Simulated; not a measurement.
# Lu (hcp): relaxation for a chemical potential

Wanted: Lu (hcp) at rest, in the settings of the defect cells.

Main program and level: unnamed code; plane-wave PAW DFT, PBEsol; relaxation of a reference phase for chemical potentials; PAW set soft_1.

### 1. The structure

The structure is hexagonal, space group P6_3/mmc (No. 194). The conventional cell has a = 3.503 Å, b = 3.503 Å, c = 5.551 Å, α = 90.00°, β = 90.00°, γ = 120.00°. Nearest to Lu lie 12 Lu at 3.43 to 3.50 Å.

### 2. Reference phase

Lattice and positions are set free, within the symmetry that the program keeps.

File Lu.pbesol/input.yaml:

```yaml
crystal:
  lattice:
    - [3.5031, 0.0, 0.0]
    - [-1.75155, 3.033773592, 0.0]
    - [0.0, 0.0, 5.5509]
  atoms:
    - { symbol: Lu, position: [0.3333333333, 0.6666666667, 0.25] }
    - { symbol: Lu, position: [0.6666666667, 0.3333333333, 0.75] }
basis:
  ecutwfc: 420
  xc_grid: 2
hamiltonian:
  xc: pbesol
  pseudopotentials: { kind: paw, paw: { folder: soft_1 }, xc_functional: pbe }
kpoints:
  mp_grid: { grid: [13, 13, 7] }
scf:
  occupations: { method: fermi_dirac, width: 0.05 }
  max_iter: 150
output:
  forces: true
  stress: true
relax:
  f_tol: 0.01
  max_steps: 60
  cell: {}
checkpoint:
  write: "../Lu.pbesol.run"
  compress: false
  write_wavefunctions: false
  write_every: 100000
```

The run is started by

```console
$ dft run input.yaml --threads 4 --pin off --max-ram 13189MiB --backend cpu --events-out ev --progress --plain --runs-dir out
```

Numbers of over 12 decimals in the logs are rounded to 6 here.

The log of the run:

```text
[... repeated set-up lines and file paths are left out, and long positions are rounded to six places ...]
band count auto-derived: 31 (N_el = 50.0; filled up to band 25; 30 by the electrons, moments and atoms)
Engine: dft, aarch64-unknown-linux-gnu
Pseudopotentials: kind: paw
Pseudopotential: Lu, paw, valence charge 25, recommended cutoff 420 eV (normal), soft_1/Lu.paw
Functional definition: PBEsol
  exchange = pbesol_x
  correlation = pbesol_c
Crystal: 2 atoms, lattice volume = 58.993 Å³
Basis set: ecut = 420 eV, 1117 PW (Γ), exchange–correlation on 48×48×80 points (8 copies of the dense FFT grid, shifted against one another)
Bands: 31, of which v1, the nominal top of the filled ones, is band 25 counted from 1 (24 counted from 0)
Symmetry: 24 space group operations
Space group: P63/mmc (ITA 194), of the structure as read, at distance tolerance 3.9e-5 Å
k-points: 84 of 1183
Non-local potential: Lu, projectors of the file, l = 0: 3, l = 1: 2, l = 2: 2, l = 3: 3
PAW form: soft (Blöchl's): semilocal exchange-correlation on the pseudo side does not see the compensation charge
PAW frozen core: Lu, regenerated for the run's functional, and the local potential with it (the file was generated under x = pbe(κ = 0.804, μ = 0.219515), c = pbe(β = 0.066725))
PAW one-centre angular grid: Lu, 590 points (default); XC on 64 Gauss nodes
Initial density: superposition of atomic densities (chi_scale 0.1, normalization cell)
Initial wavefunctions: pseudopotential atomic-orbital guess
Functional: x = pbesol(κ = 0.804, μ = 0.123457), c = pbesol(β = 0.046)
SCF iter   1: F=—  HF=-29224.248824 eV  |F-HF|=—  |Δ(HF+E_count)|=         —  Δρ=1.66e-2  dr2=2.41e-1  ethr=3.10e-3  ⟨swp⟩=5.4  Hψ=11184  notcnv=0
preconditioner: auto → Kerker (q_TF=auto, 2.654 Å⁻¹)  [metal: Δε(μ)=0.009 eV  Ē_g=12.265 eV  σ=0.050 eV  W_gap=0.05  n_scr=22 (ndim 8)  ℏωp=32.8 eV  f_vac=0.000  D(μ)=3.79/eV (n_scr^D=36)]
SCF iter   2: F=—  HF=-29224.196852 eV  |F-HF|=—  |Δ(HF+E_count)|=   5.20e-2  Δρ=1.14e-2  dr2=1.13e-1  ethr=4.82e-4  ⟨swp⟩=3.0  Hψ=6209  notcnv=0  defer=50
SCF iter   3: F=—  HF=-29224.182988 eV  |F-HF|=—  |Δ(HF+E_count)|=   1.39e-2  Δρ=6.29e-3  dr2=1.23e-2  ethr=2.26e-4  ⟨swp⟩=4.1  Hψ=5889  notcnv=0  defer=50
SCF iter   4: F=—  HF=-29224.177843 eV  |F-HF|=—  |Δ(HF+E_count)|=   5.14e-3  Δρ=1.85e-3  dr2=2.74e-3  ethr=2.46e-5  ⟨swp⟩=3.1  Hψ=7909  notcnv=0  defer=47
SCF iter   5: F=—  HF=-29224.173963 eV  |F-HF|=—  |Δ(HF+E_count)|=   3.88e-3  Δρ=7.58e-4  dr2=3.06e-4  ethr=5.47e-6  ⟨swp⟩=3.1  Hψ=6350  notcnv=0  defer=47
SCF iter   6: F=—  HF=-29224.173320 eV  |F-HF|=—  |Δ(HF+E_count)|=   6.43e-4  Δρ=2.22e-4  dr2=2.70e-5  ethr=6.12e-7  ⟨swp⟩=3.1  Hψ=5937  notcnv=0  defer=47
SCF iter   7: F=—  HF=-29224.173236 eV  |F-HF|=—  |Δ(HF+E_count)|=   8.41e-5  Δρ=1.37e-4  dr2=8.36e-6  ethr=5.39e-8  ⟨swp⟩=3.1  Hψ=6539  notcnv=0  defer=47
SCF iter   8: F=—  HF=-29224.173211 eV  |F-HF|=—  |Δ(HF+E_count)|=   2.50e-5  Δρ=3.78e-5  dr2=5.83e-7  ethr=1.67e-8  ⟨swp⟩=3.0  Hψ=6202  notcnv=0  defer=47
SCF iter   9: F=-29224.173213 eV  HF=-29224.173213 eV  |F-HF|=1.82e-10  |Δ(HF+E_count)|=   2.24e-6  Δρ=2.95e-6  dr2=3.69e-9  ethr=2.00e-10  ⟨swp⟩=8.0  Hψ=16790  notcnv=0
SCF 1 converged in 9 iterations: F = -29224.173213 eV  dr2 = 3.69e-9
  greatest PAW one-centre occupation: 0.998 electrons in one spin orbital (limit 2), on the Lu atom at site 1 (counted from 0), in its partial waves of l = 0
relax step   1: F+E_penalty+E_count = -29224.17321321 eV  Δ(F+E_penalty+E_count) = +0.000e0 eV  max|allowed force component| = 3.701e-17 eV/Å  Δτ_max = 0.0000 Å  P = -3.095 GPa  Ω = 58.993 Å³  (9 SCF iters, dr2 threshold 1.00e-7 eV, accepted)
[... the SCF cycles and remarks between the steps are left out from here to the last step ...]
relax step   2: F+E_penalty+E_count = -29224.21759971 eV  Δ(F+E_penalty+E_count) = -4.439e-2 eV  max|allowed force component| = 4.857e-17 eV/Å  Δτ_max = 0.0000 Å  P = +0.393 GPa  Ω = 54.613 Å³  energy of the carried Pulay correction = +1.364e-3 eV  (7 SCF iters, dr2 threshold 2.00e-7 eV, accepted)
relax step   3: F+E_penalty+E_count = -29224.21822578 eV  Δ(F+E_penalty+E_count) = -6.261e-4 eV  max|allowed force component| = 5.602e-17 eV/Å  Δτ_max = 0.0000 Å  P = -0.009 GPa  Ω = 55.041 Å³  energy of the carried Pulay correction = +1.229e-3 eV  (4 SCF iters, dr2 threshold 2.00e-7 eV, accepted)
relax step   4: F+E_penalty+E_count = -29224.21824614 eV  Δ(F+E_penalty+E_count) = -2.036e-5 eV  max|allowed force component| = 1.110e-16 eV/Å  Δτ_max = 0.0000 Å  P = -0.001 GPa  Ω = 55.032 Å³  energy of the carried Pulay correction = +1.232e-3 eV  (4 SCF iters, dr2 threshold 1.53e-8 eV, accepted)
Basis set: ecut = 420 eV, 1085 PW (Γ), exchange–correlation on 48×48×72 points (8 copies of the dense FFT grid, shifted against one another)
Initial wavefunctions: pseudopotential atomic-orbital guess (no wavefunctions were taken with the density)
iter 1 solved again at ethr=2.13e-8 eV; its pass at ethr=3.10e-3 eV (dr2=1.07e-5 eV) is discarded
SCF iter   1: F=—  HF=-29224.217219 eV  |F-HF|=—  |Δ(HF+E_count)|=         —  Δρ=6.61e-5  dr2=4.95e-7  ethr=2.13e-8  ⟨swp⟩=6.9  Hψ=26493  notcnv=0
SCF iter   2: F=—  HF=-29224.217208 eV  |F-HF|=—  |Δ(HF+E_count)|=   1.11e-5  Δρ=5.83e-5  dr2=1.00e-6  ethr=9.90e-10  ⟨swp⟩=3.7  Hψ=7760  notcnv=0
SCF iter   3: F=—  HF=-29224.217208 eV  |F-HF|=—  |Δ(HF+E_count)|=   2.59e-7  Δρ=2.88e-5  dr2=1.60e-7  ethr=9.90e-10  ⟨swp⟩=3.1  Hψ=5795  notcnv=0
SCF iter   4: F=—  HF=-29224.217208 eV  |F-HF|=—  |Δ(HF+E_count)|=   2.12e-8  Δρ=7.51e-6  dr2=1.21e-8  ethr=3.21e-10  ⟨swp⟩=2.1  Hψ=4845  notcnv=0
SCF iter   5: F=—  HF=-29224.217208 eV  |F-HF|=—  |Δ(HF+E_count)|=   6.11e-9  Δρ=1.58e-6  dr2=2.78e-10  ethr=2.41e-11  ⟨swp⟩=3.6  Hψ=6350  notcnv=0
SCF iter   6: F=—  HF=-29224.217208 eV  |F-HF|=—  |Δ(HF+E_count)|=  6.11e-10  Δρ=3.75e-7  dr2=3.15e-11  ethr=1.00e-12  ⟨swp⟩=2.6  Hψ=4955  notcnv=0
SCF iter   7: F=-29224.217208 eV  HF=-29224.217208 eV  |F-HF|=7.28e-12  |Δ(HF+E_count)|=  3.64e-12  Δρ=1.19e-7  dr2=4.51e-12  ethr=1.00e-12  ⟨swp⟩=9.4  Hψ=18871  notcnv=0
SCF 5 converged in 7 iterations: F = -29224.217208 eV  dr2 = 4.51e-12
relax step   5: F+E_penalty+E_count = -29224.21720763 eV  Δ(F+E_penalty+E_count) = +1.039e-3 eV  max|allowed force component| = 1.087e-16 eV/Å  Δτ_max = 0.0000 Å  P = -0.015 GPa  Ω = 55.032 Å³  stress off target by 1.88e-2 GPa  SCF on the basis re-selected at this cell (its energy is not comparable with the rows above)  (7 SCF iters)
basis re-selected at this cell: Δ(F+E_penalty+E_count) = +1.039e-3 eV, ΔP = -0.015 GPa vs the last step (what re-selecting the basis moved, of the pressure what is left beyond the Pulay correction that the steps carried, after the strain that the cell walked [...]
SCF converged after 7 iterations
Free energy (F): -29224.217208 eV
Harris-Foulkes:  -29224.217208 eV  (|F-HF|=7.28e-12)
Internal energy: -29224.189153 eV  (E = F + TS)
E sigma→0 (E₀):  -29224.203180 eV
Entropy (-TS):   -0.028055 eV (-14.027 meV/atom)
Fermi energy:    14.447292 eV
--- Per-component energies (eV) ---
  E_band       = 34.285521
  E_kinetic    = 836.778680
  E_local      = -13408.071643  (includes V_loc(G=0)·N_el)
  E_nonlocal   = 1370.606040
  E_hartree    = 5592.878215
  E_xc         = -412.087533
  E_vxc        = -503.506230  (∫ρ·V_xc dr)
  E_paw        = -14600.042838  (= ΣΔE_a)
  E_vpaw       = 552.722249  (= ΣTr[D̂ρ^β])
  E_aug_tail   = -0.000035  (compensation charges beyond the density's cutoff)
  E_ewald      = -8606.633808
  E_core_change = 2.383769  (= ΣΔE_core)
  E_smearing   = -0.028055  (= −TS)
  E_closure    = -0.000000  (closes the sum)
  Σ components = -29224.217208   (vs F -29224.217208, Δ=0.00e0)
--- Forces (eV/Å), atoms counted from 1 ---
  atom   1  Lu    -0.00000000    -0.00000000     0.00000000
  atom   2  Lu     0.00000000     0.00000000    -0.00000000
  max |Σ_I F_I| component: 4.63e-18 eV/Å
--- Stress (GPa, compression-positive) ---
       -0.013754       0.000000       0.000000
        0.000000      -0.013754       0.000000
        0.000000       0.000000      -0.018808
  P = ⅓ Tr σ = -0.0154 GPa (-0.154 kbar)
--- Relaxed structure (4 steps of the walk, 4 accepted, 1 SCFs on fresh bases) ---
  F+E_penalty+E_count = -29224.21720763 eV   max|allowed force component| = 1.087e-16 eV/Å   (the final SCF, on the basis selected at the relaxed cell)
  cell:  # Å, volume = 55.0321 Å³
    - [3.446787, 0.0, 0]
    - [-1.723394, 2.985005, 0]
    - [0, 0, 5.348797]
  atoms:
    - { symbol: Lu, position: [0.333333, 0.666667, 0.250000] }
    - { symbol: Lu, position: [0.666667, 0.333333, 0.750000] }
```

The job ended after 12 s (4 threads of Arm Neoverse V1, shared host; peak memory 0.44 GiB).

Relaxation path:

| step | energy less that of the first step (eV) | largest force component (eV/Å) | pressure (GPa) | volume (Å³) |
| --- | --- | --- | --- | --- |
| 1 | 0.0000 | 0.0000 | -3.10 | 58.99 |
| 2 | -0.0444 | 0.0000 | 0.39 | 54.61 |
| 3 | -0.0450 | 0.0000 | -0.01 | 55.04 |
| 4 | -0.0450 | 0.0000 | 0.00 | 55.03 |
| 5* | -0.0440 | 0.0000 | -0.02 | 55.03 |

Relaxation steps marked * repeat the geometry before them on a plane-wave basis chosen anew for their cell, so energy and pressure can jump there.

Forces are held to the 24 operations that the run works with; a distortion that breaks them can't arise in this run.

| conventional cell, symmetrised | before | after | change |
| --- | --- | --- | --- |
| a (Å) | 3.503 | 3.447 | -1.6 % |
| b (Å) | 3.503 | 3.447 | -1.6 % |
| c (Å) | 5.551 | 5.349 | -3.6 % |
| volume (Å³/atom) | 29.50 | 27.52 | -6.7 % |

The relaxed structure:

```cif
data_structure
_symmetry_space_group_name_H-M 'P 1'
_symmetry_Int_Tables_number 1
_cell_length_a 3.4468
_cell_length_b 3.4468
_cell_length_c 5.3488
_cell_angle_alpha 90.000
_cell_angle_beta 90.000
_cell_angle_gamma 120.000
_cell_volume 55.03
loop_
_atom_site_label
_atom_site_type_symbol
_atom_site_fract_x
_atom_site_fract_y
_atom_site_fract_z
_atom_site_occupancy
Lu1 Lu 0.33333 0.66667 0.25000 1
Lu2 Lu 0.66667 0.33333 0.75000 1
```

This step gave:

```
energy per atom on the program's zero : -14612.1016 eV
```

The relaxation ends with a pressure of -0.02 GPa.

### 3. Summary of results

| Item | Value |
| --- | --- |
| volume per atom, start and end | 29.50 and 27.52 Å³ |
| cell vectors at the end, lengths | 3.447, 3.447, 5.349 Å |

**Reading.** The cell shrank by 6.7 % in volume. The energy per atom is on the program's own zero and has a meaning only in differences between runs alike.

[Logs are printed without paths, hosts, clocks, repeated set-up lines and the standing remarks that a program may print on its own settings, such as how far it seeks lower states.]

[Elemental Th, Pa, Ac and Ra were run at their measured lattice, without relaxation.]

[Hosts, paths, dates, database ids (printed as entryN), source tags and the programs' standing remarks are cut or masked in the printed files.]
